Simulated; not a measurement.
# O_N in AlN (P6_3mc), charge −1, part 2 of 2

Wanted: the geometry of O_N at charge −1 in AlN (P6_3mc), and the states that it brings. We take a cell of 72 host atoms with 1 N taken out and 1 O put in.

Plane-wave PAW DFT, r2SCAN and HSE06; relaxation and single points of a defect supercell at fixed charge in a uniform background.

So far: The starting structure; Relaxation, r2SCAN.

### 3. Relaxing the atoms, HSE06

Level of this step: plane-wave PAW DFT, HSE06; relaxation of all atoms of a supercell at fixed charge in a uniform background; PAW set soft_1.

A change of functional changes the forces, most of all where a carrier localises, so the structure is relaxed again under HSE06.

Contents of qm1.hrelax/input.yaml:

```yaml
crystal:
  checkpoint: "../qm1.relax.run"
  host: checkpoint
total_charge: -1
basis:
  ecutwfc: 420
  xc_grid: 2
hamiltonian:
  xc: hse06
  pseudopotentials: { kind: paw, paw: { folder: soft_1 } }
kpoints:
  mp_grid: { grid: [1, 1, 1], shift: [0.25, 0.25, 0.25] }
scf:
  occupations: { method: fixed }
  max_iter: 100
output:
  forces: true
  charged_corrections:
    epsilon: [4.49, 4.49, 4.72]
    static_epsilon: [8.15, 8.15, 9.65]
    defect_position: [0.555556, 0.444444, 0.440398]
relax:
  f_tol: 0.03
  max_steps: 40
  escape_saddle: false
checkpoint:
  write: "../qm1.hrelax.run"
  compress: false
  write_wavefunctions: true
  write_every: 100000
```

Started as:

```
$ dft run input.yaml --threads 8 --pin off --max-ram 18841MiB --backend cpu --events-out ev --progress --plain --runs-dir out
```

Numbers of over 12 decimals in the logs are rounded to 6 here.

Output:

```text
[...]
Warning: kpoints.mp_grid.shift: disabling space-group detection — at a shift other than 0 and half a step a hybrid functional's run that is held to the crystal's symmetry can end above its lowest state, and by default nothing tells of it, so the full k-mesh [...]
crystal.checkpoint: the structure is that of <dir>, a `relax` run, at its step 15: its result, under r2scan at a charge of -1 e; 72 atoms read, 0 with a starting moment; this deck's functional is hse06; no density is read with it (checkpoint.read); [...]
exact exchange: scf.exx.singularity resolves to wigner_seitz, which cuts the screened interaction at the faces of the exchange supercell's Wigner-Seitz cell, so that each pair interacts once, at the shortest of its separations (the periodic images that this [...]
[...]
davidson cushion auto → on  (no smearing: the cushion is to keep the highest requested band from converging to the state above it; pin scf.eigensolver.cushion to override)
Crystal: 72 atoms, lattice volume = 748.907 Å³
Basis set: ecut = 420 eV, 14685 PW (Γ), exchange–correlation on 128×128×144 points (8 copies of the dense FFT grid, shifted against one another)
Bands: 217, of which v1, the nominal top of the filled ones, is band 145 counted from 1 (144 counted from 0)
Symmetry: 1 space group operations
k-points: 1
[...]
SCF iter   1: F=—  HF=-33492.775342 eV  |F-HF|=—  |Δ(HF+E_count)|=         —  Δρ=1.36e-1  dr2=1.69e2  ethr=1.00e-1  ⟨swp⟩=5.0  Hψ=837  notcnv=0
[...]
SCF iter  13: F=-33443.541480 eV  HF=-33443.541480 eV  |F-HF|=1.00e-9  |Δ(HF+E_count)|=   1.51e-8  Δρ=8.17e-7  dr2=4.25e-9  ethr=4.21e-11  ⟨swp⟩=3.0  Hψ=551  notcnv=0
SCF 1 converged in 13 iterations: F = -33443.541480 eV  dr2 = 4.25e-9
[...]
Exchange kernel: α = 0.2500, screened, ω = 0.2079 Å⁻¹, Wigner–Seitz truncation, v(0) = 858.6100 eV·Å³, q-mesh 1×1×1, nearest image of the exchange supercell L = 9.32 Å, pair-density grid 45×45×48, without the augmentation charges, whose exchange is taken in [...]
Frozen-core exchange: fock
[...]
SCF iter   7: F=-33460.294556 eV  HF=-33460.294562 eV  |F-HF|=6.01e-6  |Δ(HF+E_count)|=   1.25e-4  Δρ=2.22e-5  dr2=1.01e-5  ethr=3.04e-8  ⟨swp⟩=5.0  Hψ=720  notcnv=0
SCF 2 stopped early in 7 iterations: F = -33460.294556 eV  dr2 = 1.01e-5
  Residual-converged pass: ⟨swp⟩=3.0  Hψ=550  notcnv=0  max |occ|·‖R‖ = 2.9e-6 eV (tolerance 6.7e-6 eV)  dr2=1.01e-5  dr2_onsite=7.71e-7  max |Δocc| = 0.0e0
hybrid outer 1: dexx = +1.039e-1 eV, tail = 5.32e-5 eV
SCF iter   1: F=—  HF=-33460.294001 eV  |F-HF|=—  |Δ(HF+E_count)|=         —  Δρ=2.60e-5  dr2=6.19e-6  ethr=9.17e-8  ⟨swp⟩=6.0  Hψ=529  notcnv=0
[...]
SCF iter   4: F=-33460.294000 eV  HF=-33460.294000 eV  |F-HF|=1.01e-8  |Δ(HF+E_count)|=   1.78e-8  Δρ=2.51e-6  dr2=2.43e-8  ethr=2.90e-11  ⟨swp⟩=3.0  Hψ=513  notcnv=0
SCF 3 converged in 4 iterations: F = -33460.294000 eV  dr2 = 2.43e-8
[...]
hybrid outer 2: dexx = +4.955e-7 eV, tail = 5.43e-8 eV, Δε = 1.19e-3 eV (about 4.58e-5 eV left of the loop's levels), ΔF = 2.36e-3 eV/Å (tail 4.29e-4)
relax step   1: F+E_penalty+E_count = -33460.29400037 eV  Δ(F+E_penalty+E_count) = +0.000e0 eV  max|allowed force component| = 9.198e-2 eV/Å  Δτ_max = 0.0000 Å  (24 SCF iters, accepted)
[...]
relax step   2: F+E_penalty+E_count = -33460.29495523 eV  Δ(F+E_penalty+E_count) = -9.549e-4 eV  max|allowed force component| = 4.198e-2 eV/Å  Δτ_max = 0.0051 Å  (10 SCF iters, accepted)
[...]
relax step   3: F+E_penalty+E_count = -33460.29556045 eV  Δ(F+E_penalty+E_count) = -6.052e-4 eV  max|allowed force component| = 2.229e-2 eV/Å  Δτ_max = 0.0056 Å  (11 SCF iters, accepted)
hybrid SCF converged: 2 outer / 11 inner (+0 warm-up), last move |dexx| = 4.90e-8 eV, tail = 4.86e-8 eV
Stability not checked: this state was not tested for a lower state beside it, because the functional holds exact exchange (a hybrid, or Hartree-Fock), whose exchange loop this test does not read (fock_operator; see scf.lower_state_search)
Free energy (F): -33460.295560 eV
[...]
Internal energy: -33460.295560 eV  (E = F + TS)
E sigma→0 (E₀):  -33460.295560 eV
Fermi energy:    9.644154 eV
[...]
--- Forces (eV/Å), atoms counted from 1 ---
  atom   1  Al    -0.00278736    -0.00013121    -0.00174706
  atom   2  Al    -0.00438876    -0.00121027    -0.00048322
  [... 23 atoms left out ...]
  atom  26  Al     0.00390881     0.00458274    -0.00661038
  atom  27  N     -0.00089357    -0.00242775     0.00058651
  [... 5 atoms left out ...]
  atom  33  Al     0.01071306     0.00750155    -0.00264100
  atom  34  Al     0.01599962     0.00449047    -0.00379640
  atom  35  O     -0.02229848    -0.01972176     0.01831613
  [... 1 atom left out ...]
  atom  37  Al    -0.00182745     0.00025813     0.00934933
  [... 5 atoms left out ...]
  atom  43  N     -0.00576055     0.00425010    -0.00034186
  [... 14 atoms left out ...]
  atom  58  Al    -0.00378549     0.00236599    -0.00111559
  atom  59  N      0.00936491    -0.00050230     0.00204660
  atom  60  N     -0.00225564    -0.00095876    -0.00182258
  [... 12 atoms left out ...]
  max |Σ_I F_I| component: 6.46e-4 eV/Å
[...]
--- Band table (eV) ---
[...]
guard bands above this table: 20 of the run's 217 bands. The solve was not asked for them (output.publish_guard_bands: true or output.eigenvalues: true publishes all)
--- Relaxed structure (3 steps of the walk, 3 accepted, 0 SCFs on fresh bases) ---
  F+E_penalty+E_count = -33460.29556045 eV   max|allowed force component| = 2.229e-2 eV/Å
  atoms:
    - { symbol: Al, position: [0.224665, 0.112730, 0.252957] }
    - { symbol: Al, position: [0.111190, 0.222687, 0.499132] }
    [... 23 atoms left out ...]
    - { symbol: Al, position: [0.450097, 0.233918, 0.498695] }
    - { symbol: N, position: [0.555123, 0.114320, 0.438733] }
    [... 5 atoms left out ...]
    - { symbol: Al, position: [0.543608, 0.438717, 0.225989] }
    - { symbol: Al, position: [0.451600, 0.550207, 0.499079] }
    - { symbol: O, position: [0.465450, 0.399305, 0.389411] }
    [... 1 atom left out ...]
    - { symbol: Al, position: [0.564495, 0.449564, 0.736803] }
    [... 5 atoms left out ...]
    - { symbol: N, position: [0.555132, 0.775544, 0.438759] }
    [... 14 atoms left out ...]
    - { symbol: Al, position: [0.773163, 0.554409, 0.518101] }
    - { symbol: N, position: [0.888846, 0.448172, 0.442453] }
    - { symbol: N, position: [0.772928, 0.553256, 0.189419] }
    [... 12 atoms left out ...]
```

Run time: 3.3 min. Hardware: 8 threads of Arm Neoverse V1, shared host; peak memory 1.9 GiB.

Step by step:

| step | energy less that of the first step (eV) | largest force component (eV/Å) |
| --- | --- | --- |
| 1 | 0.0000 | 0.0920 |
| 2 | -0.0010 | 0.0420 |
| 3 | -0.0016 | 0.0223 |

The largest force component ends at 0.0223 eV/Å, within the tolerance of 0.03 eV/Å. The energy fell by 0.00 eV.

Neighbours of O35 at the end:

| atom | distance (Å) |
| --- | --- |
| Al33 | 1.745 |
| Al26 | 1.833 |
| Al34 | 1.835 |
| N3 | 2.596 |
| N11 | 2.598 |
| N28 | 2.649 |
| N36 | 2.651 |
| Al58 | 2.795 |
| Al1 | 2.832 |
| Al9 | 2.834 |

### 4. Levels and charges at this geometry

This run also reports how far each state near the gap is spread.

Contents of qm1.hyb/input.yaml:

```yaml
crystal:
  checkpoint: "../qm1.hrelax.run"
  host: checkpoint
total_charge: -1
basis:
  ecutwfc: 420
  xc_grid: 2
hamiltonian:
  xc: hse06
  pseudopotentials: { kind: paw, paw: { folder: soft_1 } }
kpoints:
  mp_grid: { grid: [1, 1, 1], shift: [0.25, 0.25, 0.25] }
scf:
  occupations: { method: fixed }
  max_iter: 100
output:
  forces: true
  charged_corrections:
    epsilon: [4.49, 4.49, 4.72]
    static_epsilon: [8.15, 8.15, 9.65]
    defect_position: [0.555556, 0.444444, 0.440398]
  eigenvalues: true
  eigenstates: { localisation: true }
  populations: true
checkpoint:
  read: "../qm1.hrelax.run"
  write: "../qm1.hyb.run"
  compress: false
  write_wavefunctions: false
  write_every: 100000
```

Output:

```text
[...]
Crystal: 72 atoms, lattice volume = 748.907 Å³
Basis set: ecut = 420 eV, 14685 PW (Γ), exchange–correlation on 128×128×144 points (8 copies of the dense FFT grid, shifted against one another)
Bands: 217, of which v1, the nominal top of the filled ones, is band 145 counted from 1 (144 counted from 0)
Symmetry: 1 space group operations
k-points: 1
[...]
Stability of the state it starts from, as read at its close in the unpolarized treatment: not read, because the functional holds exact exchange (a hybrid, or Hartree-Fock), whose exchange loop this test does not read (fock_operator)
[...]
Frozen-core exchange: fock
[...]
SCF iter   2: F=-33460.295560 eV  HF=-33460.295560 eV  |F-HF|=2.04e-9  |Δ(HF+E_count)|=   5.75e-9  Δρ=1.43e-6  dr2=4.89e-9  ethr=5.43e-12  ⟨swp⟩=4.0  Hψ=529  notcnv=0
SCF 1 converged in 2 iterations: F = -33460.295560 eV  dr2 = 4.89e-9
[...]
atom  37  Al    -0.00182658     0.00026220     0.00934665
  [... 5 atoms left out ...]
  atom  43  N     -0.00578788     0.00427552    -0.00035605
  [... 14 atoms left out ...]
  atom  58  Al    -0.00379253     0.00237369    -0.00109598
  [... 1 atom left out ...]
  atom  60  N     -0.00226611    -0.00096125    -0.00193163
  [... 12 atoms left out ...]
  max |Σ_I F_I| component: 6.65e-5 eV/Å
[...]
F Makov-Payne    = n/a  (the rows are of the electrons' constant alone; dft place-levels tells what screens the charge)
[...]
--- Band table (eV) ---
[...]
--- Löwdin populations: 72 sites ---
  site symbol       q [e]
     0     Al      1.8918
     1     Al      1.9025
  [... 23 atoms left out ...]
    25     Al      1.9577
    26      N      6.0416
  [... 4 atoms left out ...]
    31      N      6.0495
    32     Al      1.8423
    33     Al      1.9613
    34      O      6.8643
  [... 1 atom left out ...]
    36     Al      1.9889
  [... 5 atoms left out ...]
    42      N      6.0416
  [... 14 atoms left out ...]
    57     Al      2.3199
  [... 1 atom left out ...]
    59      N      6.0462
  [... 12 atoms left out ...]
  spilling = 0.008565 (of n_electrons = 290.000000)
[key lines of the parts left out:]
Free energy (F): -33460.295560 eV
Fermi energy:    9.644151 eV
```

Elapsed: 57 s, on 8 threads; peak memory 2 GiB; 6.9 min of CPU time.

States next to the filling edge at the first k-point, on the run's own zero (eigenstates.tsv). The participation number counts the atoms that a state is spread over, of 72; bands count from 0.

| spin | band | energy (eV) | occupation | participation | largest share on | share |
| --- | --- | --- | --- | --- | --- | --- |
| both | 139 | 5.664 | 2.00 | 31.5 | N3 | 0.10 |
| both | 140 | 5.806 | 2.00 | 39.4 | N11 | 0.06 |
| both | 141 | 5.867 | 2.00 | 41.5 | N11 | 0.04 |
| both | 142 | 5.930 | 2.00 | 33.9 | N3 | 0.06 |
| both | 143 | 6.016 | 2.00 | 30.6 | N39 | 0.10 |
| both | 144 | 9.644 | 2.00 | 8.3 | Al58 | 0.27 |
| both | 145 | 12.457 | 0.00 | 18.1 | Al58 | 0.15 |
| both | 146 | 12.895 | 0.00 | 58.7 | Al58 | 0.04 |
| both | 147 | 12.928 | 0.00 | 56.5 | Al58 | 0.04 |
| both | 148 | 12.995 | 0.00 | 61.0 | Al26 | 0.04 |
| both | 149 | 13.122 | 0.00 | 62.3 | Al50 | 0.03 |

Under HSE06 at one point at (¼, ¼, ¼), the highest filled state is spread over 8 of 72 atoms, and the lowest empty one, 2.81 eV above it, is spread over 18 of 72 atoms.

Löwdin populations of the atoms near the centre, and their excess over far atoms of the same element, which can also hold differences between inequivalent host sites (the log counts sites from 0):

| atom | distance from the centre (Å) | electrons | excess |
| --- | --- | --- | --- |
| O35 | 0.89 | 6.864 | - |
| Al34 | 1.79 | 1.961 | 0.068 |
| Al26 | 1.80 | 1.958 | 0.064 |
| Al58 | 1.92 | 2.320 | 0.427 |
| Al33 | 2.14 | 1.842 | -0.051 |
| Al37 | 2.95 | 1.989 | 0.096 |
| N60 | 3.05 | 6.046 | -0.008 |
| N27 | 3.07 | 6.042 | -0.013 |

### 5. Summary of results

| Quantity | Value |
| --- | --- |
| charge | −1 |
| total moment | none, the run has no spin polarisation |
| energy gained in the first finished relaxation of this state as set up | 3.76 eV, from the randomly displaced start |
| largest displacement from the ideal sites (HSE06) | 0.89 Å, counted against the far atoms |
| neighbours of O35 (HSE06) | Al 1.75, Al 1.83, Al 1.84, N 2.60, N 2.60, N 2.65, N 2.65 Å |
| move of O35 off its site | 0.89 Å |
| highest filled state at the first k-point | spread over 8 of 72 atoms |
| lowest empty state at the first k-point | 2.81 eV above it, spread over 18 of 72 atoms |

What this shows: At charge −1 the cell relaxes by 3.76 eV from its start (a figure that depends in part on that start) in its first finished relaxation; after the last one (HSE06) atoms stand up to 0.89 Å from the ideal sites; at the first k-point the highest filled state is spread over 8 of 72 atoms and the lowest empty one lies 2.81 eV above it. The energy fell by 3.757 eV from the randomly displaced start; against the sites as typed, O35 ends farthest off, by 0.88 Å, once the mean shift is taken out. O35 ends 0.88 Å from where it was put, so the defect's name tells the start alone. Under HSE06, first to last step the energy falls by 0.002 eV; the largest move, 0.009 Å, is that of Al37. What this leaves open: one k-point off the zone centre stands for the whole zone.

[Logs are printed without paths, hosts, clocks, repeated set-up lines and the standing remarks that a program may print on its own settings, such as how far it seeks lower states.]

[Hosts, paths, dates, database ids (printed as entryN), source tags and the programs' standing remarks are cut or masked in the printed files.]

[A defect's name tells the site on which it was built; relaxed atoms can leave that site.]

[For some hosts the program warned that the k-mesh of the response run may be too coarse for force constants and the static dielectric constant; such warnings are not shown here.]
